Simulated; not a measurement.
**EuAsPt: easy axis and its convergence**

Aim: the direction that the moments of EuAsPt prefer, and how far the answer is converged.

Main program and level: unnamed code; PBEsol with U = 6 eV on Eu f; plane-wave spin-polarised DFT, collinear, default PAW files, self-consistent single point.

## 1. Starting point

The structure is tetragonal, space group I4_1md (No. 109). The conventional cell has a = 4.232 Å, b = 4.232 Å, c = 14.946 Å, α = 90.00°, β = 90.00°, γ = 90.00°. Eu has 6 As at 3.23 to 3.28 Å and 6 Pt at 3.24 to 3.27 Å nearest. Nearest to As lie 3 Pt at 2.46 to 2.47 Å and 6 Eu at 3.23 to 3.28 Å. Nearest to Pt lie 3 As at 2.46 to 2.47 Å and 6 Eu at 3.24 to 3.27 Å. Farther neighbours are not listed.

## 2. Self-consistent state

The anisotropy is taken about the ferromagnetic state from the start «ferro ++», the lowest with moments of 2 typed orders that finished (4 did not); other orders were not tried. Wavevectors q are in fractions of the reciprocal vectors of the smallest cell of the crystal, not of the conventional one.

The input, input.yaml:

```yaml
crystal:
  lattice:
    - [-2.1158131556, 2.1158131556, 7.4732050028]
    - [2.1158131556, -2.1158131556, 7.4732050028]
    - [2.1158131556, 2.1158131556, -7.4732050028]
  atoms:
    - { symbol: Eu, position: [0.74953758, 0.74953758, 0.0], spin: 7.0 }
    - { symbol: Eu, position: [0.49953758, 0.99953758, 0.5], spin: 7.0 }
    - { symbol: As, position: [0.33150603, 0.33150603, 0.0] }
    - { symbol: As, position: [0.08150603, 0.58150603, 0.5] }
    - { symbol: Pt, position: [0.91603045, 0.41603045, 0.5] }
    - { symbol: Pt, position: [0.16603045, 0.16603045, 0.0] }
magnetization:
  spin_polarized: true
kpoints:
  mp_grid: { grid: [12, 12, 12] }
hamiltonian:
  xc: pbesol
  hubbard: { sites: [{ species: Eu, l: f, u_eff: 6.0 }] }
scf:
  occupations: { method: fermi_dirac, width: 0.1 }
  lower_state_search: "off"
checkpoint:
  write: ground.run
  compress: false
  write_wavefunctions: false
  write_every: 100000
```

On the command line:

```
dft run input.yaml --threads 4 --pin off --max-ram 8192MiB --backend cpu --events-out ev --progress --plain --runs-dir out
```

Numbers of over 12 decimals in the logs are rounded to 6 here.

The program printed:

```text
basis.fft_grid_basis auto: the FFT boxes are laid along the combinations [[1, 0, 1], [0, 1, 1], [0, 0, 1]] of the cell's own vectors, 4.232, 4.232 and 8.050 Å long. The dense box has 30×30×54 points. Along the cell's own vectors, as sized, it would have 54×54×54, 3.24 times as many. Of the 8 symmetry operations that the crystal satisfies within crystal.symmetry.tolerance (time reversal apart; of a slab, those that ke [...]
Eu: projections on atomic orbitals take those of the free atom [Kr 4d10] 4f7 5s2 5p6 5d0 6s2, of charge +0.00 (hamiltonian.pseudopotentials.projection_atoms); the dataset's partial waves leave at most 1.0e-3 of an orbital's norm unspanned inside its sphere
As: projections on atomic orbitals take those of the free atom [Ar] 3d10 4s2 4p3, of charge +0.00 (hamiltonian.pseudopotentials.projection_atoms); the dataset's partial waves leave at most 1.7e-6 of an orbital's norm unspanned inside its sphere
Pt: projections on atomic orbitals take those of the free atom [Kr 4d10 4f14] 5s2 5p6 5d9 6s1, of charge +0.00 (hamiltonian.pseudopotentials.projection_atoms); the dataset's partial waves leave at most 9.1e-5 of an orbital's norm unspanned inside its sphere
Engine: dft, aarch64-unknown-linux-gnu
Pseudopotentials: kind: paw
Pseudopotential: Eu, paw, valence charge 17, recommended cutoff 420 eV (normal), Eu.paw
Pseudopotential: As, paw, valence charge 15, recommended cutoff 420 eV (normal), As.paw
Pseudopotential: Pt, paw, valence charge 18, recommended cutoff 420 eV (normal), Pt.paw
Functional definition: PBEsol
  exchange = pbesol_x
  correlation = pbesol_c
Crystal: 6 atoms, lattice volume = 133.820 Å³
Basis set: ecut = 420 eV, 2585 PW (Γ), FFT grids on a1+a3, a2+a3, a3
Bands: 69, of which v1, the nominal top of the filled ones, is band 50 counted from 1 (49 counted from 0)
Symmetry: 8 space group operations
Space group: I41md (ITA 109), of the structure as read, at distance tolerance 5.1e-5 Å
Magnetic group: BNS 109.239 (UNI 899), of the structure as read, at distance tolerance 5.1e-5 Å
k-points: 163 of 1728 (time reversal used)
Non-local potential: Eu, projectors of the file, l = 0: 3, l = 1: 2, l = 2: 2, l = 3: 3
Non-local potential: As, projectors of the file, l = 0: 2, l = 1: 2, l = 2: 3, l = 3: 1
Non-local potential: Pt, projectors of the file, l = 0: 3, l = 1: 2, l = 2: 2, l = 3: 1
PAW form: soft (Blöchl's): semilocal exchange-correlation on the pseudo side does not see the compensation charge
PAW frozen core: Eu, regenerated for the run's functional, and the local potential with it (the file was generated under x = pbe(κ = 0.804, μ = 0.219515), c = pbe(β = 0.066725))
PAW frozen core: As, regenerated for the run's functional, and the local potential with it (the file was generated under x = pbe(κ = 0.804, μ = 0.219515), c = pbe(β = 0.066725))
PAW frozen core: Pt, regenerated for the run's functional, and the local potential with it (the file was generated under x = pbe(κ = 0.804, μ = 0.219515), c = pbe(β = 0.066725))
PAW one-centre angular grid: Eu, 590 points (default); XC on 64 Gauss nodes
PAW one-centre angular grid: As, 590 points (default); XC on 64 Gauss nodes
PAW one-centre angular grid: Pt, 590 points (default); XC on 64 Gauss nodes
Initial density: superposition of atomic densities (chi_scale 0.1, normalization cell)
Starting moments: Σ|m| = 14 μB on 2 of 6 sites
Initial wavefunctions: pseudopotential atomic-orbital guess
Functional: x = pbesol(κ = 0.804, μ = 0.123457), c = pbesol(β = 0.046)
SCF iter   1: F=—  HF=-51726.207836 eV  |F-HF|=—  |Δ(HF+E_count)|=         —  Δρ=2.53e-1 (↑2.53e-1 ↓1.91e-1)  dr2=1.51e1  dr2_m=5.89e1  M=14.783 μB ∫|m|=15.145 μB  β_m=1.00  ethr=3.10e-3  ⟨swp⟩=5.9  Hψ=75226  notcnv=0  defer=40
preconditioner: auto → Kerker (q_TF=auto, 2.599 Å⁻¹)  [metal: Δε(μ)=0.001 eV  Ē_g=10.942 eV  σ=0.100 eV  W_gap=0.00  n_scr=42 (ndim 8)  ℏωp=24.9 eV  f_vac=0.000  D(μ)=3.52/eV (n_scr^D=24)]
spin=Collinear: Kerker preconditioning applied to the charge; magnetization (m = ρ↑ − ρ↓) channel mixes plain (no charge-response kernel on spin).
SCF iter   2: F=—  HF=-51711.461342 eV  |F-HF|=—  |Δ(HF+E_count)|=    1.47e1  Δρ=4.68e-2 (↑4.68e-2 ↓2.27e-2)  dr2=2.64e0  dr2_m=1.11e0  M=14.222 μB ∫|m|=14.617 μB  β_m=1.00  ethr=3.10e-3  ⟨swp⟩=3.2  Hψ=53433  notcnv=0  defer=2101
SCF iter   3: F=—  HF=-51717.877972 eV  |F-HF|=—  |Δ(HF+E_count)|=    6.42e0  Δρ=1.26e-2 (↑1.26e-2 ↓6.72e-3)  dr2=3.90e-1  dr2_m=2.57e-2  M=14.058 μB ∫|m|=14.389 μB  β_m=1.00  ethr=2.64e-3  ⟨swp⟩=4.1  Hψ=53410  notcnv=0  defer=2212
SCF iter   4: F=—  HF=-51722.463086 eV  |F-HF|=—  |Δ(HF+E_count)|=    4.59e0  Δρ=4.72e-3 (↑4.72e-3 ↓4.67e-3)  dr2=1.27e-1  dr2_m=6.51e-3  M=14.002 μB ∫|m|=14.308 μB  β_m=1.00  ethr=3.90e-4  ⟨swp⟩=3.4  Hψ=41984  notcnv=0  defer=2230
SCF iter   5: F=—  HF=-51725.871252 eV  |F-HF|=—  |Δ(HF+E_count)|=    3.41e0  Δρ=2.80e-3 (↑2.80e-3 ↓2.58e-3)  dr2=1.23e-2  dr2_m=5.56e-3  M=13.987 μB ∫|m|=14.290 μB  β_m=0.30  ethr=1.27e-4  ⟨swp⟩=2.5  Hψ=42884  notcnv=0  defer=2267
Mixer restart at iter 5: flushing history
spin-set hold released at iteration 5 (site moments contracting): the magnetisation degrees of freedom join the quasi-Newton model from the next iteration; the mixer history was flushed
SCF iter   6: F=—  HF=-51727.102300 eV  |F-HF|=—  |Δ(HF+E_count)|=    1.23e0  Δρ=3.07e-3 (↑3.07e-3 ↓3.04e-3)  dr2=8.03e-3  dr2_m=9.50e-3  M=13.981 μB ∫|m|=14.280 μB  β_m=0.63  ethr=1.23e-5  ⟨swp⟩=2.6  Hψ=43076  notcnv=0  defer=2265
SCF iter   7: F=—  HF=-51728.309602 eV  |F-HF|=—  |Δ(HF+E_count)|=    1.21e0  Δρ=2.43e-3 (↑2.43e-3 ↓1.23e-3)  dr2=2.54e-3  dr2_m=3.91e-3  M=13.968 μB ∫|m|=14.261 μB  β_m=0.81  ethr=8.03e-6  ⟨swp⟩=3.1  Hψ=49053  notcnv=0  defer=2261
SCF iter   8: F=—  HF=-51728.312511 eV  |F-HF|=—  |Δ(HF+E_count)|=   2.91e-3  Δρ=6.22e-4 (↑6.22e-4 ↓3.59e-4)  dr2=1.12e-3  dr2_m=6.44e-5  M=13.978 μB ∫|m|=14.270 μB  β_m=0.74  ethr=2.54e-6  ⟨swp⟩=2.1  Hψ=32018  notcnv=0  defer=2254
SCF iter   9: F=—  HF=-51728.312148 eV  |F-HF|=—  |Δ(HF+E_count)|=   3.63e-4  Δρ=6.56e-4 (↑6.56e-4 ↓1.56e-4)  dr2=5.62e-4  dr2_m=1.57e-4  M=13.971 μB ∫|m|=14.265 μB  β_m=0.65  ethr=1.12e-6  ⟨swp⟩=2.0  Hψ=36791  notcnv=0  defer=2247
SCF iter  10: F=—  HF=-51728.312013 eV  |F-HF|=—  |Δ(HF+E_count)|=   1.34e-4  Δρ=2.37e-4 (↑2.37e-4 ↓9.42e-5)  dr2=1.21e-4  dr2_m=2.09e-5  M=13.973 μB ∫|m|=14.267 μB  β_m=0.82  ethr=5.62e-7  ⟨swp⟩=2.0  Hψ=24573  notcnv=0  defer=2240
SCF iter  11: F=—  HF=-51728.311988 eV  |F-HF|=—  |Δ(HF+E_count)|=   2.52e-5  Δρ=7.71e-5 (↑7.71e-5 ↓3.94e-5)  dr2=1.83e-5  dr2_m=1.87e-6  M=13.974 μB ∫|m|=14.268 μB  β_m=0.70  ethr=1.21e-7  ⟨swp⟩=2.3  Hψ=34438  notcnv=0  defer=2240
SCF iter  12: F=—  HF=-51728.311972 eV  |F-HF|=—  |Δ(HF+E_count)|=   1.64e-5  Δρ=2.30e-5 (↑2.30e-5 ↓1.10e-5)  dr2=9.69e-7  dr2_m=1.85e-7  M=13.975 μB ∫|m|=14.269 μB  β_m=0.83  ethr=1.83e-8  ⟨swp⟩=2.0  Hψ=35223  notcnv=0  defer=2240
SCF iter  13: F=—  HF=-51728.311972 eV  |F-HF|=—  |Δ(HF+E_count)|=   4.39e-7  Δρ=6.32e-6 (↑6.32e-6 ↓5.79e-6)  dr2=1.78e-7  dr2_m=5.74e-9  M=13.975 μB ∫|m|=14.269 μB  β_m=0.91  ethr=9.69e-10  ⟨swp⟩=2.1  Hψ=35777  notcnv=0  defer=2240
SCF iter  14: F=-51728.311972 eV  HF=-51728.311972 eV  |F-HF|=9.68e-9  |Δ(HF+E_count)|=   3.30e-9  Δρ=2.35e-6 (↑2.35e-6 ↓1.66e-6)  dr2=1.96e-8  dr2_m=1.76e-9  M=13.975 μB ∫|m|=14.269 μB  ethr=1.00e-10  ⟨swp⟩=12.2  Hψ=93720  notcnv=0
SCF 1 converged in 14 iterations: F = -51728.311972 eV  dr2 = 1.96e-8
[...]
SCF converged after 14 iterations
Magnetization: 13.9748 μB (56.9874 up, 43.0126 down)
Absolute magnetization: 14.2659 μB (∫|ρ↑−ρ↓|, with the PAW one-centre terms)
Spin contamination: 0.1469 ħ² per cell (⟨S²⟩ above its minimum at these occupations)
Per-site moments (μB) at R_I (Å): [(6.889118, 1.333740), (6.889118, 1.333740), (-0.028071, 1.016516), (-0.028071, 1.016516), (-0.035722, 1.016516), (-0.035722, 1.016516)]
Free energy (F): -51728.311972 eV
Harris-Foulkes:  -51728.311972 eV  (|F-HF|=9.68e-9)
Internal energy: -51728.229066 eV  (E = F + TS)
E sigma→0 (E₀):  -51728.270519 eV
Entropy (-TS):   -0.082906 eV (-13.818 meV/atom)
Fermi energy:    14.007477 eV
--- Per-component energies (eV) ---
  E_band       = -856.193984
  E_kinetic    = 2192.528881
  E_local      = -11000.304990  (includes V_loc(G=0)·N_el)
  E_nonlocal   = 33.760585
  E_hartree    = 4856.565977
  E_xc         = -1031.568567
  E_vxc        = -1170.411181  (∫ρ·V_xc dr)
  E_hubbard    = 0.385191  (on-site DFT+U / exact-exchange correction)
  E_vhub       = -41.018406  (the Hubbard potential's part of the band-sum identity)
  E_paw        = -34803.469226  (= ΣΔE_a)
  E_vpaw       = -583.874425  (= ΣTr[D̂ρ^β])
  E_aug_tail   = 0.000370  (compensation charges beyond the density's cutoff)
  E_ewald      = -11979.807769
  E_core_change = 3.680482  (= ΣΔE_core)
  E_smearing   = -0.082906  (= −TS)
  E_closure    = -0.000000  (closes the sum)
  Σ components = -51728.311972   (vs F -51728.311972, Δ=0.00e0)
Occupation matrices written to <dir>
```

Wall time 3.9 min (4 threads of Arm Neoverse N1, shared host); peak memory 2.5 GiB; 15 min of CPU time.

Site moment by atom:

| atom | site moment (μB) |
| --- | --- |
| Eu1 | 6.89 |
| Eu2 | 6.89 |
| As3 | -0.03 |
| As4 | -0.03 |
| Pt5 | -0.04 |
| Pt6 | -0.04 |

## 3. Anisotropy on a 8×8×8 mesh

Without spin–orbit coupling the computed energy does not depend on the moments' direction. This run adds it in second variation and turns the moments along several directions.

input.yaml, the sections that differ from step 2:

```yaml
crystal:
  lattice:
    - [-2.1158131556, 2.1158131556, 7.4732050028]
    - [2.1158131556, -2.1158131556, 7.4732050028]
    - [2.1158131556, 2.1158131556, -7.4732050028]
  atoms:
    - { symbol: Eu, position: [0.74953758, 0.74953758, 0.0], spin: 6.9 }
    - { symbol: Eu, position: [0.49953758, 0.99953758, 0.5], spin: 6.9 }
    - { symbol: As, position: [0.33150603, 0.33150603, 0.0] }
    - { symbol: As, position: [0.08150603, 0.58150603, 0.5] }
    - { symbol: Pt, position: [0.91603045, 0.41603045, 0.5] }
    - { symbol: Pt, position: [0.16603045, 0.16603045, 0.0] }
output:
  eigenstates:
    nscf_kmesh: { grid: [8, 8, 8] }
    top_band: c150
    magnetocrystalline_anisotropy: {}
checkpoint:
  read: ground.run
# magnetization, kpoints, hamiltonian, scf: as in step 2
```

The program printed:

```text
Warning: checkpoint.read: spin seed differs: saved …, current …; the loaded state replaces the seed-built initial guess (but the starting_ns of a DFT+U solve that opens without the state's occupation matrices), so the run may converge into the producing seed's basin, or, where the symmetry group that follows from this deck's starting moments and starting_ns does not hold the saved magnetisation, lose that magnetisation at its first build. Where atoms have moved since the state was saved, this difference can also decide whether moments are moved with them. A self-consistent run of this deck without the state starts from its starting moments and, under a DFT+U term, its starting_ns
[...]
Crystal: 6 atoms, lattice volume = 133.820 Å³
Basis set: ecut = 420 eV, 2585 PW (Γ), FFT grids on a1+a3, a2+a3, a3
Bands: 69, of which v1, the nominal top of the filled ones, is band 50 counted from 1 (49 counted from 0)
Symmetry: 8 space group operations
[...]
k-points: 163 of 1728 (time reversal used)
[...]
Stability of the state it starts from, as read at its close in the collinear treatment: not read negative (Ritz values of 1 − χ₀K, real part plus size of imaginary part, from 0.90 to 0.93, by its mixing steps under the symmetry group of the SCF that read it); its run was given moments
Starting moments: Σ|m| = 13.8 μB on 2 of 6 sites; this step starts from the density that it was given
[...]
iter 1 solved again at ethr=1.20e-7 eV; its pass at ethr=3.10e-3 eV (dr2=1.20e-4 eV) is discarded
SCF iter   1: F=—  HF=-51728.311980 eV  |F-HF|=—  |Δ(HF+E_count)|=         —  Δρ=2.26e-6 (↑2.26e-6 ↓1.65e-6)  dr2=1.60e-8  dr2_m=2.06e-9  M=13.975 μB ∫|m|=14.269 μB  β_m=0.30  ethr=1.20e-7  ⟨swp⟩=3.8  Hψ=156898  notcnv=0
eigensolver tolerance schedule: the retry pair's looser diagonalisation over-reported the residual by 7502.31 of it (diagonalisation noise at 0.41 of the residual, at the tolerance the schedule requests for it); recorded, not acted on — ethr = c·dr2/N_el stays at c = 1.0e-1
[...]
SCF iter   2: F=—  HF=-51728.311972 eV  |F-HF|=—  |Δ(HF+E_count)|=   7.83e-6  Δρ=1.58e-6 (↑1.58e-6 ↓1.24e-6)  dr2=1.26e-8  dr2_m=6.16e-10  M=13.975 μB ∫|m|=14.269 μB  β_m=0.55  ethr=1.60e-11  ⟨swp⟩=8.8  Hψ=94776  notcnv=0
SCF iter   3: F=-51728.311972 eV  HF=-51728.311972 eV  |F-HF|=3.09e-9  |Δ(HF+E_count)|=  1.67e-10  Δρ=1.23e-6 (↑1.23e-6 ↓6.84e-7)  dr2=5.81e-9  dr2_m=3.79e-10  M=13.975 μB ∫|m|=14.269 μB  ethr=1.26e-11  ⟨swp⟩=1.6  Hψ=58424  notcnv=0
SCF 1 converged in 3 iterations: F = -51728.311972 eV  dr2 = 5.81e-9
[...]
NSCF: frozen V_eff on 59 k-points
Magnetocrystalline anisotropy: 0 of 59 k-points coupled
Magnetocrystalline anisotropy: 27 of 59 k-points coupled
Magnetocrystalline anisotropy: 54 of 59 k-points coupled
Magnetocrystalline anisotropy: 59 of 59 k-points coupled
SCF converged after 3 iterations
Magnetization: 13.9748 μB (56.9874 up, 43.0126 down)
Absolute magnetization: 14.2659 μB (∫|ρ↑−ρ↓|, with the PAW one-centre terms)
[...]
Per-site moments (μB) at R_I (Å): [(6.889121, 1.333740), (6.889121, 1.333740), (-0.028071, 1.016516), (-0.028071, 1.016516), (-0.035722, 1.016516), (-0.035722, 1.016516)]
Free energy (F): -51728.311972 eV
[...]
Internal energy: -51728.229066 eV  (E = F + TS)
E sigma→0 (E₀):  -51728.270519 eV
Entropy (-TS):   -0.082906 eV (-13.818 meV/atom)
Fermi energy:    14.007492 eV
[...]
--- Band table (eV; the first three rows and the last of 326) ---
  k-point 0 ↑: bands = [... 46 lower, 12.4973, 12.5052, 12.5459, 12.5669, 12.6160, 12.6160, 12.7001, 13.4951, ... 15 higher]
  k-point 1 ↑: bands = [... 46 lower, 12.4897, 12.5038, 12.5339, 12.5633, 12.6090, 12.6216, 12.6837, 13.2641, ... 15 higher]
  k-point 2 ↑: bands = [... 46 lower, 12.4732, 12.5053, 12.5188, 12.5566, 12.5662, 12.6211, 12.6355, 12.9572, ... 15 higher]
  k-point 162 ↓: bands = [... 46 lower, 17.2886, 17.2886, 18.7638, 18.7638, 19.4702, 19.4702, 19.7408, 19.7408, ... 15 higher]
Occupation matrices written to <dir>
```

Elapsed: 10 min, on 4 threads; peak memory 2.9 GiB; 39 min of CPU time.

This step gave:

```
free energy                     : -51728.3120 eV
magnetization                   : 13.97 μB
symmetry operations             : 8
final state                     : ferromagnetic
electrons in the Hubbard shells : 6.965, 6.965 electrons
kernel scale                    : 1.005
Goldstone residual              : 0.008164
uniaxial constants K1, K2       : 0.3909, 0.04588 meV
K1, K2 by tetrahedra            : 0.4746, 0.03767 meV
```

(Continued in part 2 of 2.)

[Logs and program files are shortened in this print: banners, set-up blocks, solver, clock and traceback lines can be left out without a mark of their own.]

[Logs are printed without paths, hosts, clocks, repeated set-up lines and the standing remarks that a program may print on its own settings, such as how far it seeks lower states.]

[Hosts, paths, dates, database ids (printed as entryN), source tags and the programs' standing remarks are cut or masked in the printed files.]

[Where a cell is said to come from a database of computed structures, the database is the Materials Project.]
